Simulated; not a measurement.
**Y2MnNiO6: parallel and opposed starts**

Does Y2MnNiO6 prefer parallel or opposed moments?

Method: PBEsol with U = 4 eV on Mn d and U = 6 eV on Ni d; plane-wave spin-polarised DFT, collinear, default PAW files, self-consistent single point.

Report form: the programs' logs are mostly left out.

### 1. The structure

It takes space group P2_1/c (No. 14, monoclinic). The conventional cell has a = 5.280 Å, b = 5.600 Å, c = 9.206 Å, α = 90.00°, β = 124.59°, γ = 90.00°. Y has 8 O at 2.25 to 2.69 Å nearest. Nearest to Mn lie 6 O at 1.93 to 1.96 Å. Nearest to Ni lie 6 O at 2.05 to 2.08 Å. Nearest to O lie 1 Mn at 1.94 Å and 1 Ni at 2.08 Å and 3 Y at 2.29 to 2.64 Å. O has 1 Mn at 1.96 Å and 1 Ni at 2.08 Å and 3 Y at 2.31 to 2.69 Å nearest. Nearest to O lie 1 Mn at 1.93 Å and 1 Ni at 2.05 Å and 2 Y at 2.25 to 2.30 Å. Farther neighbours and most contacts between anions are not listed.

Coordinates:

```xyz
20
Lattice="5.2799 0.0000 0.0000 0.0000 5.5998 0.0000 -5.2262 0.0000 7.5793" Properties=species:S:1:pos:R:3 pbc="T T T"
Y    -0.0875    5.2038    1.8851
Y     2.7543    2.4039    1.9046
Y     0.1412    0.3960    5.6942
Y    -2.7006    3.1959    5.6747
Mn    0.0269    2.7999    3.7896
Mn    2.6400    0.0000    0.0000
Ni    0.0000    2.7999    0.0000
Ni   -2.6131    0.0000    3.7896
O    -1.5493    3.8530    3.3914
O     4.2161    1.0531    0.3983
O     1.6030    1.7468    4.1879
O    -4.1623    4.5467    7.1810
O     3.6121    3.9605    0.4360
O    -0.9453    1.1606    3.3537
O    -3.5584    1.6393    7.1433
O     0.9990    4.4392    4.2256
O    -2.0286    5.3913    5.7422
O    -0.5307    2.5914    5.6267
O     2.0824    0.2085    1.8371
O     0.5845    3.0084    1.9526
```

### 2. Start 1: ferro ++++

The first start has every moment pointing the same way.

Contents of input.yaml:

```yaml
crystal:
  lattice:
    - [5.2799065752, 0.0, 0.0]
    - [0.0, 5.599818, 0.0]
    - [-5.226166174, 0.0, 7.5792624705]
  atoms:
    - { symbol: "Y", position: [0.229614, 0.929282, 0.248714] }
    - { symbol: "Y", position: [0.770386, 0.429282, 0.251286] }
    - { symbol: "Y", position: [0.770386, 0.070718, 0.751286] }
    - { symbol: "Y", position: [0.229614, 0.570718, 0.748714] }
    - { symbol: Mn, position: [0.5, 0.5, 0.5], spin: 4.5 }
    - { symbol: Mn, position: [0.5, 0.0, 0.0], spin: 4.5 }
    - { symbol: Ni, position: [0.0, 0.5, 0.0], spin: 2.0 }
    - { symbol: Ni, position: [0.0, 0.0, 0.5], spin: 2.0 }
    - { symbol: O, position: [0.149474, 0.688055, 0.447455] }
    - { symbol: O, position: [0.850526, 0.188055, 0.052545] }
    - { symbol: O, position: [0.850526, 0.311945, 0.552545] }
    - { symbol: O, position: [0.149474, 0.811945, 0.947455] }
    - { symbol: O, position: [0.74106, 0.707259, 0.057522] }
    - { symbol: O, position: [0.25894, 0.207259, 0.442478] }
    - { symbol: O, position: [0.25894, 0.292741, 0.942478] }
    - { symbol: O, position: [0.74106, 0.792741, 0.557522] }
    - { symbol: O, position: [0.365692, 0.962765, 0.75762] }
    - { symbol: O, position: [0.634308, 0.462765, 0.74238] }
    - { symbol: O, position: [0.634308, 0.037235, 0.24238] }
    - { symbol: O, position: [0.365692, 0.537235, 0.25762] }
magnetization:
  spin_polarized: true
kpoints:
  mp_grid: { grid: [6, 4, 4] }
hamiltonian:
  xc: pbesol
  hubbard:
    sites:
      - { species: Mn, l: d, u_eff: 4.0 }
      - { species: Ni, l: d, u_eff: 6.0 }
    projectors: ortho-atomic
scf:
  occupations: { method: fermi_dirac, width: 0.05 }
checkpoint:
  write: ground.run
  compress: false
  write_wavefunctions: false
  write_every: 100000
```

Command:

```sh
$ dft run input.yaml --threads 32 --pin off --max-ram 92160MiB --backend cuda --events-out ev --progress --plain --runs-dir out --max-vram 78GiB
```

Elapsed: 7.9 s, on 1 × NVIDIA GB200 with 32 threads of Arm Neoverse V2, shared host; peak memory 2.7 GiB; 1.7 min of CPU time.

Site moment by atom:

| atom | site moment (μB) |
| --- | --- |
| Y1 | 0.00 |
| Y2 | 0.00 |
| Y3 | 0.00 |
| Y4 | 0.00 |
| Mn5 | 2.86 |
| Mn6 | 2.86 |
| Ni7 | 1.64 |
| Ni8 | 1.64 |
| O9 | -0.01 |
| O10 | -0.01 |
| O11 | -0.01 |
| O12 | -0.01 |
| O13 | -0.01 |
| O14 | -0.01 |
| O15 | -0.01 |
| O16 | -0.01 |
| O17 | 0.00 |
| O18 | 0.00 |
| O19 | 0.00 |
| O20 | 0.00 |

The run ends ferromagnetic, with moments up to 2.86 μB.

### 3. Order 2, typed as antiferro +−−+

Now an order with opposed moments, at the same cutoff and smearing.

The shells start from the occupation matrices of the lowest run so far, in the hope that the orders share one orbital state.

input.yaml: that of step 2 with these lines changed.

```diff
@@ -11,4 +11,4 @@
     - { symbol: Mn, position: [0.5, 0.5, 0.5], spin: 4.5 }
-    - { symbol: Mn, position: [0.5, 0.0, 0.0], spin: 4.5 }
-    - { symbol: Ni, position: [0.0, 0.5, 0.0], spin: 2.0 }
+    - { symbol: Mn, position: [0.5, 0.0, 0.0], spin: -4.5 }
+    - { symbol: Ni, position: [0.0, 0.5, 0.0], spin: -2.0 }
     - { symbol: Ni, position: [0.0, 0.0, 0.5], spin: 2.0 }
@@ -33,5 +33,64 @@
   hubbard:
+    occupation_matrices:
+      a4_more:
+        matrix:
+          - [0.7, -0.1598, -0.0517, -0.0227, -0.0212]
+          - [-0.1598, 0.9089, -0.0239, -0.0057, -0.0242]
+          - [-0.0517, -0.0239, 0.9516, -0.0504, 0.0964]
+          - [-0.0227, -0.0057, -0.0504, 0.9295, 0.1347]
+          - [-0.0212, -0.0242, 0.0964, 0.1347, 0.7056]
+      a4_less:
+        matrix:
+          - [0.274, 0.0741, 0.0212, 0.011, 0.0133]
+          - [0.0741, 0.1484, 0.0078, 0.0016, 0.0106]
+          - [0.0212, 0.0078, 0.1355, 0.0089, -0.0474]
+          - [0.011, 0.0016, 0.0089, 0.141, -0.064]
+          - [0.0133, 0.0106, -0.0474, -0.064, 0.2665]
+      a5_more:
+        matrix:
+          - [0.7, -0.1598, 0.0517, -0.0227, 0.0212]
+          - [-0.1598, 0.9089, 0.0239, -0.0057, 0.0242]
+          - [0.0517, 0.0239, 0.9516, 0.0504, 0.0964]
+          - [-0.0227, -0.0057, 0.0504, 0.9295, -0.1347]
+          - [0.0212, 0.0242, 0.0964, -0.1347, 0.7056]
+      a5_less:
+        matrix:
+          - [0.274, 0.0741, -0.0212, 0.011, -0.0133]
+          - [0.0741, 0.1484, -0.0078, 0.0016, -0.0106]
+          - [-0.0212, -0.0078, 0.1355, -0.0089, -0.0474]
+          - [0.011, 0.0016, -0.0089, 0.141, 0.064]
+          - [-0.0133, -0.0106, -0.0474, 0.064, 0.2665]
+      a6_more:
+        matrix:
+          - [0.9909, 0.0062, 0.0021, -0.0011, -0.0012]
+          - [0.0062, 0.9902, -0.0015, -0.0007, 0.0022]
+          - [0.0021, -0.0015, 0.9938, 0.0021, -0.0036]
+          - [-0.0011, -0.0007, 0.0021, 0.9924, 0.005]
+          - [-0.0012, 0.0022, -0.0036, 0.005, 0.991]
+      a6_less:
+        matrix:
+          - [0.3383, 0.3121, 0.079, -0.0478, -0.0247]
+          - [0.3121, 0.8435, -0.0312, 0.0125, 0.0352]
+          - [0.079, -0.0312, 0.9307, 0.0782, -0.1858]
+          - [-0.0478, 0.0125, 0.0782, 0.8857, 0.2625]
+          - [-0.0247, 0.0352, -0.1858, 0.2625, 0.3229]
+      a7_more:
+        matrix:
+          - [0.9909, 0.0062, -0.0021, -0.0011, 0.0012]
+          - [0.0062, 0.9902, 0.0015, -0.0007, -0.0022]
+          - [-0.0021, 0.0015, 0.9938, -0.0021, -0.0036]
+          - [-0.0011, -0.0007, -0.0021, 0.9924, -0.005]
+          - [0.0012, -0.0022, -0.0036, -0.005, 0.991]
+      a7_less:
+        matrix:
+          - [0.3383, 0.3121, -0.079, -0.0478, 0.0247]
+          - [0.3121, 0.8435, 0.0312, 0.0125, -0.0352]
+          - [-0.079, 0.0312, 0.9307, -0.0782, -0.1858]
+          - [-0.0478, 0.0125, -0.0782, 0.8857, -0.2625]
+          - [0.0247, -0.0352, -0.1858, -0.2625, 0.3229]
     sites:
-      - { species: Mn, l: d, u_eff: 4.0 }
-      - { species: Ni, l: d, u_eff: 6.0 }
+      - { site: 4, l: d, u_eff: 4.0, starting_ns: [{ spin: up, occupation_matrix: a4_more }, { spin: down, occupation_matrix: a4_less }] }
+      - { site: 5, l: d, u_eff: 4.0, starting_ns: [{ spin: up, occupation_matrix: a5_less }, { spin: down, occupation_matrix: a5_more }] }
+      - { site: 6, l: d, u_eff: 6.0, starting_ns: [{ spin: up, occupation_matrix: a6_less }, { spin: down, occupation_matrix: a6_more }] }
+      - { site: 7, l: d, u_eff: 6.0, starting_ns: [{ spin: up, occupation_matrix: a7_more }, { spin: down, occupation_matrix: a7_less }] }
     projectors: ortho-atomic
@@ -39,2 +98,3 @@
   occupations: { method: fermi_dirac, width: 0.05 }
+  lower_state_search: "off"
 checkpoint:
```

Wall time 5 s (1 × NVIDIA GB200 with 32 threads); peak memory 1.7 GiB.

Site moment by atom:

| atom | site moment (μB) |
| --- | --- |
| Y1 | 0.00 |
| Y2 | 0.00 |
| Y3 | 0.00 |
| Y4 | 0.00 |
| Mn5 | 2.80 |
| Mn6 | -2.80 |
| Ni7 | -1.65 |
| Ni8 | 1.65 |
| O9 | 0.00 |
| O10 | 0.00 |
| O11 | 0.00 |
| O12 | 0.00 |
| O13 | 0.00 |
| O14 | 0.00 |
| O15 | 0.00 |
| O16 | 0.00 |
| O17 | 0.05 |
| O18 | -0.05 |
| O19 | 0.05 |
| O20 | -0.05 |

The run ends antiferromagnetic, with moments up to 2.80 μB, 4.62 meV an atom above the first run in free energy.

### 4. Run 3 (antiferro q=(0,0,1/2) +−+−+−−+)

Wavevectors q are in fractions of the reciprocal vectors of the first cell as typed.

To compare like with like, the orbital state of the lowest run so far is carried over.

The cell is doubled to 40 atoms to hold this order.

Contents of input.yaml:

```yaml
crystal:
  lattice:
    - [5.2799065752, 0.0, 0.0]
    - [0.0, 5.599818, 0.0]
    - [-10.452332348, 0.0, 15.158524941]
  atoms:
    - { symbol: "Y", position: [0.229614, 0.929282, 0.124357] }
    - { symbol: "Y", position: [0.229614, 0.929282, 0.624357] }
    - { symbol: "Y", position: [0.770386, 0.429282, 0.125643] }
    - { symbol: "Y", position: [0.770386, 0.429282, 0.625643] }
    - { symbol: "Y", position: [0.770386, 0.070718, 0.375643] }
    - { symbol: "Y", position: [0.770386, 0.070718, 0.875643] }
    - { symbol: "Y", position: [0.229614, 0.570718, 0.374357] }
    - { symbol: "Y", position: [0.229614, 0.570718, 0.874357] }
    - { symbol: Mn, position: [0.5, 0.5, 0.25], spin: 4.5 }
    - { symbol: Mn, position: [0.5, 0.5, 0.75], spin: -4.5 }
    - { symbol: Mn, position: [0.5, 0.0, 0.0], spin: 4.5 }
    - { symbol: Mn, position: [0.5, 0.0, 0.5], spin: -4.5 }
    - { symbol: Ni, position: [0.0, 0.5, 0.0], spin: 2.0 }
    - { symbol: Ni, position: [0.0, 0.5, 0.5], spin: -2.0 }
    - { symbol: Ni, position: [0.0, 0.0, 0.25], spin: -2.0 }
    - { symbol: Ni, position: [0.0, 0.0, 0.75], spin: 2.0 }
[... 20 atom lines left out ...]
    - { symbol: O, position: [0.634308, 0.037235, 0.12119] }
    - { symbol: O, position: [0.634308, 0.037235, 0.62119] }
    - { symbol: O, position: [0.365692, 0.537235, 0.12881] }
    - { symbol: O, position: [0.365692, 0.537235, 0.62881] }
magnetization:
  spin_polarized: true
kpoints:
  mp_grid: { grid: [6, 4, 2] }
hamiltonian:
  xc: pbesol
  hubbard:
    occupation_matrices:
      a4_more:
        matrix:
          - [0.7, -0.1598, -0.0517, -0.0227, -0.0212]
          - [-0.1598, 0.9089, -0.0239, -0.0057, -0.0242]
          - [-0.0517, -0.0239, 0.9516, -0.0504, 0.0964]
          - [-0.0227, -0.0057, -0.0504, 0.9295, 0.1347]
          - [-0.0212, -0.0242, 0.0964, 0.1347, 0.7056]
      a4_less:
        matrix:
          - [0.274, 0.0741, 0.0212, 0.011, 0.0133]
          - [0.0741, 0.1484, 0.0078, 0.0016, 0.0106]
          - [0.0212, 0.0078, 0.1355, 0.0089, -0.0474]
          - [0.011, 0.0016, 0.0089, 0.141, -0.064]
          - [0.0133, 0.0106, -0.0474, -0.064, 0.2665]
      a5_more:
        matrix:
          - [0.7, -0.1598, 0.0517, -0.0227, 0.0212]
          - [-0.1598, 0.9089, 0.0239, -0.0057, 0.0242]
          - [0.0517, 0.0239, 0.9516, 0.0504, 0.0964]
          - [-0.0227, -0.0057, 0.0504, 0.9295, -0.1347]
          - [0.0212, 0.0242, 0.0964, -0.1347, 0.7056]
      a5_less:
        matrix:
          - [0.274, 0.0741, -0.0212, 0.011, -0.0133]
          - [0.0741, 0.1484, -0.0078, 0.0016, -0.0106]
          - [-0.0212, -0.0078, 0.1355, -0.0089, -0.0474]
          - [0.011, 0.0016, -0.0089, 0.141, 0.064]
          - [-0.0133, -0.0106, -0.0474, 0.064, 0.2665]
      a6_more:
        matrix:
          - [0.9909, 0.0062, 0.0021, -0.0011, -0.0012]
          - [0.0062, 0.9902, -0.0015, -0.0007, 0.0022]
          - [0.0021, -0.0015, 0.9938, 0.0021, -0.0036]
          - [-0.0011, -0.0007, 0.0021, 0.9924, 0.005]
          - [-0.0012, 0.0022, -0.0036, 0.005, 0.991]
      a6_less:
        matrix:
          - [0.3383, 0.3121, 0.079, -0.0478, -0.0247]
          - [0.3121, 0.8435, -0.0312, 0.0125, 0.0352]
          - [0.079, -0.0312, 0.9307, 0.0782, -0.1858]
          - [-0.0478, 0.0125, 0.0782, 0.8857, 0.2625]
          - [-0.0247, 0.0352, -0.1858, 0.2625, 0.3229]
      a7_more:
        matrix:
          - [0.9909, 0.0062, -0.0021, -0.0011, 0.0012]
          - [0.0062, 0.9902, 0.0015, -0.0007, -0.0022]
          - [-0.0021, 0.0015, 0.9938, -0.0021, -0.0036]
          - [-0.0011, -0.0007, -0.0021, 0.9924, -0.005]
          - [0.0012, -0.0022, -0.0036, -0.005, 0.991]
      a7_less:
        matrix:
          - [0.3383, 0.3121, -0.079, -0.0478, 0.0247]
          - [0.3121, 0.8435, 0.0312, 0.0125, -0.0352]
          - [-0.079, 0.0312, 0.9307, -0.0782, -0.1858]
          - [-0.0478, 0.0125, -0.0782, 0.8857, -0.2625]
          - [0.0247, -0.0352, -0.1858, -0.2625, 0.3229]
    sites:
      - { site: 8, l: d, u_eff: 4.0, starting_ns: [{ spin: up, occupation_matrix: a4_more }, { spin: down, occupation_matrix: a4_less }] }
      - { site: 9, l: d, u_eff: 4.0, starting_ns: [{ spin: up, occupation_matrix: a4_less }, { spin: down, occupation_matrix: a4_more }] }
      - { site: 10, l: d, u_eff: 4.0, starting_ns: [{ spin: up, occupation_matrix: a5_more }, { spin: down, occupation_matrix: a5_less }] }
      - { site: 11, l: d, u_eff: 4.0, starting_ns: [{ spin: up, occupation_matrix: a5_less }, { spin: down, occupation_matrix: a5_more }] }
      - { site: 12, l: d, u_eff: 6.0, starting_ns: [{ spin: up, occupation_matrix: a6_more }, { spin: down, occupation_matrix: a6_less }] }
      - { site: 13, l: d, u_eff: 6.0, starting_ns: [{ spin: up, occupation_matrix: a6_less }, { spin: down, occupation_matrix: a6_more }] }
      - { site: 14, l: d, u_eff: 6.0, starting_ns: [{ spin: up, occupation_matrix: a7_less }, { spin: down, occupation_matrix: a7_more }] }
      - { site: 15, l: d, u_eff: 6.0, starting_ns: [{ spin: up, occupation_matrix: a7_more }, { spin: down, occupation_matrix: a7_less }] }
    projectors: ortho-atomic
scf:
  occupations: { method: fermi_dirac, width: 0.05 }
  lower_state_search: "off"
checkpoint:
  write: ground.run
  compress: false
  write_wavefunctions: false
  write_every: 100000
```

Elapsed: 11 s, on 1 × NVIDIA GB200 with 32 threads; peak memory 2.1 GiB.

Site moment by element, in μB:

| element | atoms | mean | spread (r.m.s.) | least | largest |
| --- | --- | --- | --- | --- | --- |
| Y | 8 | 0.00 | 0.00 | 0.00 | 0.00 |
| Mn | 4 | 0.00 | 2.77 | -2.83 | 2.83 |
| Ni | 4 | 0.00 | 1.65 | -1.67 | 1.67 |
| O | 24 | 0.00 | 0.04 | -0.06 | 0.06 |

The atoms farthest from the mean of their element:

| atom | x, y, z (Å) | site moment (μB) |
| --- | --- | --- |
| Mn12 | -2.59, 0.00, 7.58 | -2.83 |
| Mn11 | 2.64, 0.00, 0.00 | 2.83 |
| Mn9 | 0.03, 2.80, 3.79 | 2.70 |
| Mn10 | -5.20, 2.80, 11.37 | -2.70 |
| Ni16 | -7.84, 0.00, 11.37 | 1.67 |
| Ni15 | -2.61, 0.00, 3.79 | -1.67 |
| Ni14 | -5.23, 2.80, 7.58 | -1.64 |
| Ni13 | 0.00, 2.80, 0.00 | 1.64 |

The run ends antiferromagnetic, with moments up to 2.83 μB, 7.11 meV an atom above the first run in free energy.

### 5. Order 4, typed as antiferro q=(0,0,1/2) +−+−−+−+

A self-consistent run from these starting moments shows which magnetic state they lead to.

To compare like with like, the orbital state of the lowest run so far is carried over.

This order needs a doubled cell of 40 atoms.

input.yaml: that of step 4 with these lines changed.

```diff
@@ -18,4 +18,4 @@
     - { symbol: Mn, position: [0.5, 0.0, 0.5], spin: -4.5 }
-    - { symbol: Ni, position: [0.0, 0.5, 0.0], spin: 2.0 }
-    - { symbol: Ni, position: [0.0, 0.5, 0.5], spin: -2.0 }
+    - { symbol: Ni, position: [0.0, 0.5, 0.0], spin: -2.0 }
+    - { symbol: Ni, position: [0.0, 0.5, 0.5], spin: 2.0 }
     - { symbol: Ni, position: [0.0, 0.0, 0.25], spin: -2.0 }
@@ -115,4 +115,4 @@
       - { site: 11, l: d, u_eff: 4.0, starting_ns: [{ spin: up, occupation_matrix: a5_less }, { spin: down, occupation_matrix: a5_more }] }
-      - { site: 12, l: d, u_eff: 6.0, starting_ns: [{ spin: up, occupation_matrix: a6_more }, { spin: down, occupation_matrix: a6_less }] }
-      - { site: 13, l: d, u_eff: 6.0, starting_ns: [{ spin: up, occupation_matrix: a6_less }, { spin: down, occupation_matrix: a6_more }] }
+      - { site: 12, l: d, u_eff: 6.0, starting_ns: [{ spin: up, occupation_matrix: a6_less }, { spin: down, occupation_matrix: a6_more }] }
+      - { site: 13, l: d, u_eff: 6.0, starting_ns: [{ spin: up, occupation_matrix: a6_more }, { spin: down, occupation_matrix: a6_less }] }
       - { site: 14, l: d, u_eff: 6.0, starting_ns: [{ spin: up, occupation_matrix: a7_less }, { spin: down, occupation_matrix: a7_more }] }
```

Elapsed: 6 s, on 1 × NVIDIA GB200 with 32 threads; peak memory 1.9 GiB.

The run ends antiferromagnetic, with moments up to 2.70 μB, 12.0 meV an atom above the first run in free energy.

(Part 1 of 2 ends here.)

[Logs and program files are shortened in this print: banners, set-up blocks, solver, clock and traceback lines can be left out without a mark of their own.]

[Logs are printed without paths, hosts, clocks, repeated set-up lines and the standing remarks that a program may print on its own settings, such as how far it seeks lower states.]

[Hosts, paths, dates, database ids (printed as entryN), source tags and the programs' standing remarks are cut or masked in the printed files.]

[Where a cell is said to come from a database of computed structures, the database is the Materials Project.]
